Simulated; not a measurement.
# AlN (F-43m): V_N-V_Al, q = −2, part 2 of 2

One charge state (−2) of a complex in AlN (F-43m), run in a cell of 54 host atoms with 1 N and 1 Al taken out.

Plane-wave PAW DFT, r2SCAN; relaxation and single points of a defect supercell at fixed charge in a uniform background.

So far: Starting point; Relaxation, r2SCAN.

### Step 3. Single point on the relaxed structure

Level of this step: plane-wave PAW DFT, r2SCAN; single point of a charged defect supercell on the structure relaxed with r2SCAN.

Defect states can disperse in a cell of this size, so the energy is taken again at a 2×2×2 shifted mesh, on the relaxed structure. This run also reports how far each state near the gap is spread.

The sampling is now a 2×2×2 shifted mesh.

File qm2.point/input.yaml:

```yaml
crystal:
  checkpoint: "../qm2.relax.run"
  host: checkpoint
total_charge: -2
basis:
  ecutwfc: 500
  xc_grid: 2
hamiltonian:
  xc: r2scan
kpoints:
  mp_grid: { grid: [2, 2, 2], shift: [0.5, 0.5, 0.5] }
scf:
  occupations: { method: fermi_dirac, width: 0.01 }
  max_iter: 60
output:
  forces: true
  eigenvalues: true
  charged_corrections:
    epsilon: 4.64
    static_epsilon: 8.52
    defect_position: [0.375, 0.375, 0.541667]
  eigenstates: { localisation: true }
  populations: true
checkpoint:
  read: "../qm2.relax.run"
  write: "../qm2.point.run"
  compress: false
  write_wavefunctions: false
  write_every: 100000
```

On the command line:

```console
$ dft run input.yaml --threads 4 --pin off --max-ram 7536MiB --backend cpu --events-out ev --progress --plain --runs-dir out
```

Numbers of over 12 decimals in the logs are rounded to 6 here.

Log:

```text
[...]
crystal.checkpoint: the structure is that of <dir>, a `relax` run, at its step 7: its result, under r2scan at a charge of -2 e; 52 atoms read, 0 with a starting moment; crystal.structure_sha256 for this input is
[...]
Crystal: 52 atoms, lattice volume = 563.217 Å³
Basis set: ecut = 500 eV, 14331 PW (Γ), exchange–correlation on 144×144×144 points (8 copies of the dense FFT grid, shifted against one another)
Bands: 157, of which v1, the nominal top of the filled ones, is band 105 counted from 1 (104 counted from 0)
Symmetry: 1 space group operations
[...]
k-points: 4 of 8 (time reversal used)
[...]
SCF iter   7: F=-24115.617015 eV  HF=-24115.617015 eV  |F-HF|=3.23e-8  |Δ(HF+E_count)|=   8.09e-8  Δρ=3.49e-6  dr2=6.94e-8  dr2_τ=1.01e-8  ethr=4.76e-11  ⟨swp⟩=12.0  Hψ=3112  notcnv=0
SCF 1 converged in 7 iterations: F = -24115.617015 eV  dr2 = 6.94e-8
[...]
SCF converged after 7 iterations
Free energy (F): -24115.617015 eV
[...]
Internal energy: -24115.617015 eV  (E = F + TS)
E sigma→0 (E₀):  -24115.617015 eV
Fermi energy:    9.181614 eV
[...]
--- Forces (eV/Å), atoms counted from 1 ---
  atom   1  Al     0.04362234     0.04420627     0.05523464
  atom   2  N     -0.03042160    -0.02998689    -0.07283986
  [... 8 atoms left out ...]
  atom  11  Al     0.08345147     0.07241983     0.03609971
  atom  12  N     -0.10771527     0.01397246     0.03850757
  [... 4 atoms left out ...]
  atom  17  Al     0.01392803     0.03896149     0.00601837
  [... 5 atoms left out ...]
  atom  23  Al     0.07174777     0.08181542     0.03384717
  atom  24  N      0.01651023    -0.11166406     0.03717537
  [... 2 atoms left out ...]
  atom  27  Al    -0.01171796    -0.01631659     0.09620302
  atom  28  N     -0.14900977    -0.15070664    -0.11710604
  [... 2 atoms left out ...]
  atom  31  Al    -0.08310928     0.00517931     0.02276608
  [... 7 atoms left out ...]
  atom  39  Al     0.03683370     0.01669684     0.00764634
  [... 3 atoms left out ...]
  atom  43  Al     0.00850208    -0.08624587     0.02460363
  [... 9 atoms left out ...]
  max |Σ_I F_I| component: 8.17e-2 eV/Å
--- Charged-cell corrections in eV (Makov–Payne, q = -2.000 e, ε = 4.640 of the electrons, 8.520 with the ions) ---
[...]
E_corr1          = +2.170758  (monopole, q²α_M/2εL)
  F Makov-Payne    = n/a  (the rows are of the electrons' constant alone; dft place-levels tells what screens the charge)
[...]
--- Band table (eV) ---
[...]
[... further k-points left out ...]
--- Löwdin populations: 52 sites ---
  site symbol       q [e]
     0     Al      1.8931
     1      N      6.0785
  [... 8 atoms left out ...]
    10     Al      1.9034
    11      N      6.1134
  [... 4 atoms left out ...]
    16     Al      1.9042
  [... 5 atoms left out ...]
    22     Al      1.9033
    23      N      6.1135
  [... 2 atoms left out ...]
    26     Al      2.1360
    27      N      6.1177
  [... 2 atoms left out ...]
    30     Al      2.1375
  [... 7 atoms left out ...]
    38     Al      1.9041
  [... 3 atoms left out ...]
    42     Al      2.1373
  [... 9 atoms left out ...]
  spilling = 0.008948 (of n_electrons = 210.000000)
```

Elapsed: 42 s, on 4 threads of Arm Neoverse V1, shared host; peak memory 2.4 GiB.

In the SCF lines HF is the Harris–Foulkes energy and dr2 the Hartree energy of the density residual, in eV; the loop may stop once dr2 is under the threshold and the program's other checks hold. Hψ counts applications of the Hamiltonian.

Under r2SCAN at a 2×2×2 shifted mesh the largest force component on this structure is 0.15 eV/Å, so it isn't at rest in these settings.

States next to the filling edge at the first k-point, on the run's own zero (eigenstates.tsv). The participation number counts the atoms that a state is spread over, of 52; bands count from 0.

```csv
spin,band,energy (eV),occupation,participation,largest share on,share
both,99,6.122,2.00,15.6,N28,0.20
both,100,6.218,2.00,11.2,N28,0.24
both,101,6.423,2.00,7.3,N28,0.21
both,102,6.965,2.00,10.7,Al31,0.16
both,103,7.723,2.00,3.7,N28,0.49
both,104,7.875,2.00,3.8,N12,0.36
both,105,10.806,0.00,16.0,Al31,0.13
both,106,11.130,0.00,16.4,Al27,0.14
both,107,11.372,0.00,46.6,Al3,0.03
both,108,11.565,0.00,43.5,Al27,0.05
both,109,11.567,0.00,39.8,Al31,0.06
```

Under r2SCAN at the first k-point of a 2×2×2 shifted mesh, the highest filled state is spread over 4 of 52 atoms, and the lowest empty one, 2.93 eV above it, is spread over 16 of 52 atoms.

Valence electrons by atom (Löwdin), nearest atoms first, with the excess over far atoms of the same element, which can also hold differences between inequivalent host sites (the log counts sites from 0):

```csv
atom,distance from the centre (Å),electrons,excess
Al27,2.33,2.136,0.241
Al31,2.35,2.137,0.243
Al43,2.35,2.137,0.243
N12,2.52,6.113,0.035
N24,2.52,6.114,0.035
N28,2.55,6.118,0.039
Al11,3.19,1.903,0.009
Al23,3.19,1.903,0.009
```

From the caveats of place-levels on the r2SCAN run of this state at a 2×2×2 shifted mesh, each cut to its opening words:

- charge −2: it parts from the run at its places by a charge that spreads by about 1.4 Å along one vector (1.3 Å or more is wide), by its potential at epsilon 4.64, taken [...]
- charge −2: its alignment with the host at atomic sites is doubtful: the mean over the far sites moves by +0.0551 eV from their farther parts to their nearer, more than [...]
- charge −2: the far atoms show a dipole or second moment of the defect's charge, for which the correction takes or leaves out 1.076 eV: further moments aren't read, and [...]
- charge −2: its displacements don't fall off away from the defect: farther atoms stand 0.016 Å off the host's places

### Step 4. Outcome

```json
{"charge": "−2", "total moment": "none, the run has no spin polarisation", "energy gained in the first finished relaxation of this state as set up": "2.55 eV, from the randomly displaced start", "largest displacement from the ideal sites": "0.18 Å", "atoms nearest to the centre": "Al 2.33, Al 2.35, Al 2.35, N 2.52, N 2.52, N 2.55 Å", "highest filled state at the first k-point": "spread over 4 of 52 atoms", "lowest empty state at the first k-point": "2.93 eV above it, spread over 16 of 52 atoms"}
```

What this shows: At charge −2 the cell relaxes by 2.55 eV from its start (a figure that depends in part on that start) in its first finished relaxation; after the last one (r2SCAN) atoms stand up to 0.18 Å from the ideal sites; at the first k-point the highest filled state is spread over 4 of 52 atoms and the lowest empty one lies 2.93 eV above it. place-levels (r2SCAN) holds charge −2 at 0 μB (lowest) and 2 μB (2.43 eV over the lowest), and puts (−1/−2) at 2.45 eV above the valence top, with a gap of 3.93 eV. The energy fell by 2.553 eV from the randomly displaced start; against the sites as typed, N28 ends farthest off, by 0.18 Å, once the mean shift is taken out. Against a neutral run at the same places, place-levels reads the difference in charge as wide (1.36 Å where it is widest against the cell, wide from 1.31 Å); the carrier so read can be that of either run. What this leaves open: r2SCAN makes the gap too small and tends to spread out bound carriers; force components of up to 0.15 eV/Å remain in a run at the final settings.

[Logs are printed without paths, hosts, clocks, repeated set-up lines and the standing remarks that a program may print on its own settings, such as how far it seeks lower states.]

[Hosts, paths, dates, database ids (printed as entryN), source tags and the programs' standing remarks are cut or masked in the printed files.]

[A defect's name tells the site on which it was built; relaxed atoms can leave that site.]

[For some hosts the program warned that the k-mesh of the response run may be too coarse for force constants and the static dielectric constant; such warnings are not shown here.]
